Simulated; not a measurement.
# AlCu (Pm-3m): a soft mode frozen in

Wanted: the energy along a soft mode of AlCu (Pm-3m) and the structure at the end.

Program: an electronic-structure code. Level of theory: DFT PBEsol, scalar-relativistic, plane waves, PAW. Results are calculated unless marked as measured.

Report form: the programs' logs are mostly left out.

## (1) The structure

Symmetry: Pm-3m, No. 221, cubic system. Conventional cell: a = 2.955 Å, b = 2.955 Å, c = 2.955 Å, α = 90.00°, β = 90.00°, γ = 90.00°. Nearest to Al lie 8 Cu at 2.56 Å. Nearest to Cu lie 8 Al at 2.56 Å. Farther neighbours are not listed.

## (2) Phonons on a q mesh

The cell comes from relaxations at this level that are not shown. Stability and thermal properties need the whole zone. Linear response on a 4×4×4 q mesh gives force constants as far as a supercell of that size would.

input.yaml reads:

```yaml
crystal:
  lattice:
    - [2.9551046821, 0.0, 0.0]
    - [0.0, 2.9551046821, 0.0]
    - [0.0, 0.0, 2.9551046821]
  atoms:
    - { symbol: Al, position: [0.0, 0.0, 0.0] }
    - { symbol: Cu, position: [0.5, 0.5, 0.5] }
kpoints:
  mp_grid: { grid: [12, 12, 12] }
hamiltonian:
  xc: pbesol
scf:
  occupations: { method: methfessel_paxton, width: 0.15 }
output:
  eigenvalues: true
phonons:
  method: dfpt
  qmesh: [4, 4, 4]
  temperatures: { t_max: 1000, t_step: 50 }
  qpath:
    path:
      - [[0.0, 0.0, 0.0], [0.0, 0.5, 0.0], [0.5, 0.5, 0.0], [0.0, 0.0, 0.0], [0.5, 0.5, 0.5], [0.0, 0.5, 0.0]]
      - [[0.5, 0.5, 0.5], [0.5, 0.5, 0.0]]
    npoints: 10
```

The run is started by

```
$ dft run input.yaml --threads 4 --pin off --max-ram 7168MiB --backend cpu --events-out ev --progress --plain --runs-dir out
```

It took 4.5 min on 4 threads of Intel Xeon 6975P-C (Granite Rapids), shared host; peak memory 1.3 GiB; 12 min of CPU time.

This step gave:

```
volume per atom                                         : 12.90 Å³
gap on the k-mesh                                       : 0 eV
sum-rule residual before enforcement                    : 9.37e-5 eV/Å²
lowest frequency on the path                            : -49.22 cm⁻¹
point group                                             : m-3m
highest frequency on the path or at a solved wavevector : 329.8 cm⁻¹
highest optical mode at the zone centre (no LO-TO term) : 254.0 cm⁻¹
lowest optical zone-centre mode                         : 254.0 cm⁻¹
lowest mode on the q mesh (acoustic modes at Γ apart)   : -49.22 cm⁻¹
```

Frequencies (cm⁻¹) solved at each irreducible wavevector; negative means imaginary. Frequencies by wavevector, by row:

```csv
q in reciprocal lattice units,star,mode 1,mode 2,mode 3,mode 4,mode 5,mode 6
0 0 0,1,0,0,0,254,254,254
0 0 0.25,6,90.6,90.6,115.1,244.1,244.1,291.5
0 0 -0.5,3,129.5,129.5,155.7,230.7,230.7,329.8
0 0.25 0.25,12,29.1,124.7,151.5,241.4,282.7,292.2
0 0.25 -0.5,12,98.9,114.4,146.7,235.4,289.2,319.9
0 -0.5 -0.5,3,-49.2,-49.2,149.1,236.8,324.9,324.9
0.25 0.25 0.25,8,81.6,81.6,142.3,277.4,277.4,289
0.25 0.25 -0.5,12,88.3,110.1,125.9,257.4,291,315.4
0.25 -0.5 -0.5,6,65,65,140.7,266.7,305.5,305.5
-0.5 -0.5 -0.5,1,121.5,121.5,121.5,284.4,284.4,284.4
```

Interpolated from a 4×4×4 q mesh. Phonon branches along the path, in cm⁻¹:

```csv
point,branch 1,branch 2,branch 3,branch 4,branch 5,branch 6
Γ,0,0,0,254,254,254
halfway,91,91,115,244,244,292
X,130,130,156,231,231,330
halfway,99,114,147,235,289,320
M,-49,-49,149,237,325,325
halfway,29,125,152,241,283,292
Γ,0,0,0,254,254,254
halfway,82,82,142,277,277,289
R,122,122,122,284,284,284
halfway,88,110,126,257,291,315
X,130,130,156,231,231,330
jump to R,122,122,122,284,284,284
halfway,65,65,141,267,306,306
M,-49,-49,149,237,325,325
```

Symmetry leaves 10 wavevectors to solve. The lowest mode among them, the acoustic zeros apart, lies at q = (0, -0.5, -0.5) and is imaginary, 49.2i cm⁻¹, so the energy falls along it.

## (3) The mode frozen in, largest atomic shift 0 Å

The mode followed lies at q = (0, -0.5, -0.5) with frequency 49.2i cm⁻¹ and is 2-fold degenerate, the softest among the wavevectors solved. At small amplitude the distorted cell has space group no. 65 by a symmetry search on the positions. The undistorted cell that holds it gives the zero of energy on the same k mesh.

System of this step: AlCu. Symmetry: Pm-3m, No. 221, cubic system. The conventional cell has a = 2.955 Å, b = 2.955 Å, c = 2.955 Å, α = 90.00°, β = 90.00°, γ = 90.00°. Nearest to Al lie 8 Cu at 2.56 Å. Cu has 8 Al at 2.56 Å nearest. Farther neighbours are not listed.

input.yaml reads:

```yaml
crystal:
  lattice:
    - [-2.9551046821, 0.0, 0.0]
    - [0.0, -2.9551046821, -2.9551046821]
    - [0.0, -2.9551046821, 2.9551046821]
  atoms:
    - { symbol: Al, position: [0.0, 0.5, 0.5] }
    - { symbol: Al, position: [0.0, 1.0, 0.0] }
    - { symbol: Cu, position: [0.5, 0.0, 0.5] }
    - { symbol: Cu, position: [0.5, 0.5, 0.0] }
kpoints:
  mp_grid: { grid: [14, 10, 10] }
hamiltonian:
  xc: pbesol
scf:
  occupations: { method: methfessel_paxton, width: 0.15 }
output:
  forces: true
  stress: true
  eigenvalues: true
```

Elapsed: 3.6 s, on 4 threads; peak memory 0.51 GiB.

This step gave:

```yaml
pressure: 0.1487 GPa
energy_from_the_undistorted_cell: 0 meV/atom
```

The run ends at a pressure of 0.15 GPa.

## (4) The mode frozen in, largest atomic shift 0.14 Å

The atoms are moved along the unstable eigenvector, the largest shift by 0.14 Å, with the cell fixed.

input.yaml, the sections that differ from step 3:

```yaml
crystal:
  lattice:
    - [-2.9551046821, 0.0, 0.0]
    - [0.0, -2.9551046821, -2.9551046821]
    - [0.0, -2.9551046821, 2.9551046821]
  atoms:
    - { symbol: Al, position: [0.0, 0.4826575086, 0.5173424914] }
    - { symbol: Al, position: [0.0, 1.0173424914, -0.0173424914] }
    - { symbol: Cu, position: [0.5, -0.0236878241, 0.4763121759] }
    - { symbol: Cu, position: [0.5, 0.5236878241, 0.0236878241] }
# kpoints, hamiltonian, scf, output: as in step 3
```

The job ended after 4.9 s (4 threads; peak memory 0.59 GiB).

This step gave:

| Property | Result |
| --- | --- |
| pressure | 0.4896 GPa |
| energy from the undistorted cell | -1.71 meV/atom |

The energy, extrapolated to zero smearing, is -1.71 meV/atom against the undistorted cell.

The run ends at a pressure of 0.49 GPa, with forces up to 0.033 eV/Å.

## (5) Energy along the mode, all amplitudes (two of the runs are shown above)

An imaginary frequency means negative curvature, so the energy should fall and then rise again as anharmonic terms take over.

This step gave:

| Quantity | Value |
| --- | --- |
| depth at the lowest point sampled | 1.71 meV/atom |
| largest atomic shift at that point | 0.14 Å |

Table of energy from the parent by largest atomic shift:

```csv
largest atomic shift (Å),energy from the parent (meV/atom)
0.0000,0
0.0400,-0.27
0.0800,-1.10
0.1400,-1.71
0.2200,6.07
```

Displacement at unit largest shift by atom:

```csv
atom,x (Å),y (Å),z (Å),size
Al1,0.00,0.00,0.73,0.73
Al2,0.00,0.00,-0.73,0.73
Cu3,0.00,1.00,0.00,1.00
Cu4,0.00,-1.00,0.00,1.00
```

The lowest of the steps tried is at 0.14 Å, 1.71 meV/atom below the parent; the bottom of the well need not coincide with a step.

## (6) Relaxation from the frozen mode

Starting from the lowest point found, all atoms and the cell are let go, so that strain and other modes of the same symmetry can join in.

input.yaml: that of step 4 with these lines changed.

```diff
@@ -20 +20,6 @@
   eigenvalues: true
+relax:
+  adjacent_minimum: "off"
+  f_tol: 0.002
+  max_steps: 120
+  cell: { stress_tol: 0.03 }
```

Wall time 91 s (4 threads); peak memory 0.62 GiB.

Relaxation path:

```csv
step,energy less that of the first step (eV),largest force component (eV/Å),pressure (GPa),volume (Å³)
1,0.0000,0.0333,0.49,51.61
2,-0.0111,0.0273,0.16,51.72
3,-0.0512,0.1723,-0.53,51.99
4,-0.0813,0.0683,1.53,51.46
5,-0.0976,0.0241,0.15,51.93
6,-0.0983,0.0671,-0.11,52.07
7,-0.1004,0.0457,-0.11,52.13
8,-0.0193,0.0573,0.73,52.28
9,-0.1008,0.0147,-0.07,52.12
10,-0.1008,0.0091,-0.03,52.16
11,-0.1011,0.0009,0.01,52.11
12,-0.1011,0.0016,-0.05,52.15
13,-0.1012,0.0006,0.01,52.12
14*,-0.1040,0.0022,0.12,52.12
15,-0.1041,0.0018,-0.01,52.18
16,-0.1041,0.0004,0.00,52.18
17*,-0.1041,0.0004,0.00,52.18
```

Relaxation steps marked * repeat the geometry before them on a plane-wave basis chosen anew for their cell, so energy and pressure can jump there. Relaxation steps 8, 10 were tried and not accepted.

Forces are held to the 8 operations that the run works with; a distortion that breaks them can't arise in this run.

| conventional cell, symmetrised | before | after | change |
| --- | --- | --- | --- |
| a (Å) | 5.910 | 6.127 | +3.7 % |
| b (Å) | 5.910 | 6.383 | +8.0 % |
| c (Å) | 2.955 | 2.668 | -9.7 % |
| volume (Å³/atom) | 12.90 | 13.05 | +1.1 % |

The atoms that moved most (Å, as changes of fractional coordinates times the final cell):

| atom | dx | dy | dz | length |
| --- | --- | --- | --- | --- |
| Al2 | 0.000 | 0.000 | -0.092 | 0.092 |
| Al1 | 0.000 | 0.000 | 0.092 | 0.092 |
| Cu4 | 0.000 | -0.090 | 0.000 | 0.090 |
| Cu3 | 0.000 | 0.090 | 0.000 | 0.090 |

This step gave:

| Property | Result |
| --- | --- |
| pressure | -0.001304 GPa |
| volume per atom | 13.05 Å³ |

The distorted start has space group Cmmm; the relaxation ends in Cmmm.

## (7) Modes of the new phase, k-mesh 14×10×10

A relaxed structure may still be a saddle point, so its zone-centre modes are computed. No field response is asked, since the mesh shows no gap.

input.yaml, the sections that differ from step 6:

```yaml
crystal:
  lattice:
    - [-2.6683687237, 0.0, 0.0]
    - [0.0, -3.0635349786, -3.1916313491]
    - [0.0, -3.0635349786, 3.1916313491]
  atoms:
    - { symbol: Al, position: [0.0, 0.4681783902, 0.5318216098] }
    - { symbol: Al, position: [0.0, 1.0318216098, -0.0318216098] }
    - { symbol: Cu, position: [0.5, -0.0383349258, 0.4616650742] }
    - { symbol: Cu, position: [0.5, 0.5383349258, 0.0383349258] }
output:
  eigenvalues: true
phonons:
  method: dfpt
# kpoints, hamiltonian, scf: as in step 6
# relax: removed
```

Elapsed: 2 min, on 4 threads; peak memory 2 GiB.

Numbers from this step:

```
sum-rule residual before enforcement                    : 1.51e-4 eV/Å²
point group                                             : mmm
highest optical mode at the zone centre (no LO-TO term) : 320.6 cm⁻¹
lowest optical zone-centre mode                         : -59.19 cm⁻¹
```

Patterns of degenerate modes are one choice out of their space. The modes at Γ (shares of kinetic energy by element, %) (negative means imaginary):

```
mode  frequency (cm⁻¹)  symmetry  Al %  Cu %
   1             -59.2       B1g    25    75
   2               0.0  acoustic    30    70
   3               0.0  acoustic    30    70
   4               0.0  acoustic    30    70
   5             136.7       B2g     0   100
   6             138.3        Ag    17    83
   7             202.5       B3g   100     0
   8             221.8       B1u    70    30
   9             237.7       B3u    70    30
  10             248.5       B2u    70    30
  11             279.2       B1g    75    25
  12             320.6        Ag    83    17
```

Displacements in mode 1 (-59.2 cm⁻¹), the largest set to 1:
```
Al1  0.00  0.89  0.00
Al2  0.00 -0.89  0.00
Cu3  0.00  0.00  1.00
Cu4  0.00  0.00 -1.00
```

Displacements in mode 12 (320.6 cm⁻¹), the largest set to 1:
```
Al1  0.00  0.00  1.00
Al2  0.00  0.00 -1.00
Cu3  0.00 -0.30  0.00
Cu4  0.00  0.30  0.00
```

Before it was imposed, the acoustic sum rule was missed by 1.5e-4 eV/Å². Small misses are needed for a sound result but don't prove that mesh and cutoff are converged. The lowest optical mode is imaginary, 59.2i cm⁻¹, so the energy falls along it.

## (8) Outcome

```json
{
  "unstable mode of the parent": "q = (0, -0.5, -0.5), 49i cm⁻¹",
  "depth at the lowest point sampled": "1.71 meV/atom",
  "largest atomic shift at that point": "0.14 Å",
  "space group reached (within 0.01 Å)": "Cmmm",
  "energy gained over the parent (first relaxation, on the mesh of the frozen mode)": "27.8 meV/atom",
  "volume per atom, phase reached": "13.0 Å³",
  "lowest optical zone-centre mode, phase reached": "-59.2 cm⁻¹",
  "highest optical mode at the zone centre (no LO-TO term), phase reached": "321 cm⁻¹"
}
```

In words: Along this mode the structure falls into Cmmm, 27.8 meV/atom below the parent. At the parent's cell the well is 1.71 meV/atom deep on the steps tried, with its lowest point at a shift of 0.14 Å. Relaxing atoms and cell changes the gain by +26.12 meV/atom against the lowest step (energies at zero smearing). Most of the total comes from this relaxation. The new phase still has an imaginary mode at the zone centre of its cell, so it is a saddle point on the way to a lower structure. Of the 3 patterns followed to their end from this parent, this one ends 9.40 meV/atom above the lowest, Pmma. Each path keeps the symmetry of its pattern, so a lower phase may lie along a pattern not tried. With no gap, or one that is small against the smearing, the frequencies hang on the k mesh and the smearing, most of all near Kohn anomalies. A phonon run warned that its eigensolver left some bands unconverged in a pass.

[Logs are printed without paths, hosts, clocks, repeated set-up lines and the standing remarks that a program may print on its own settings, such as how far it seeks lower states.]

[Hosts, paths, dates, database ids (printed as entryN), source tags and the programs' standing remarks are cut or masked in the printed files.]
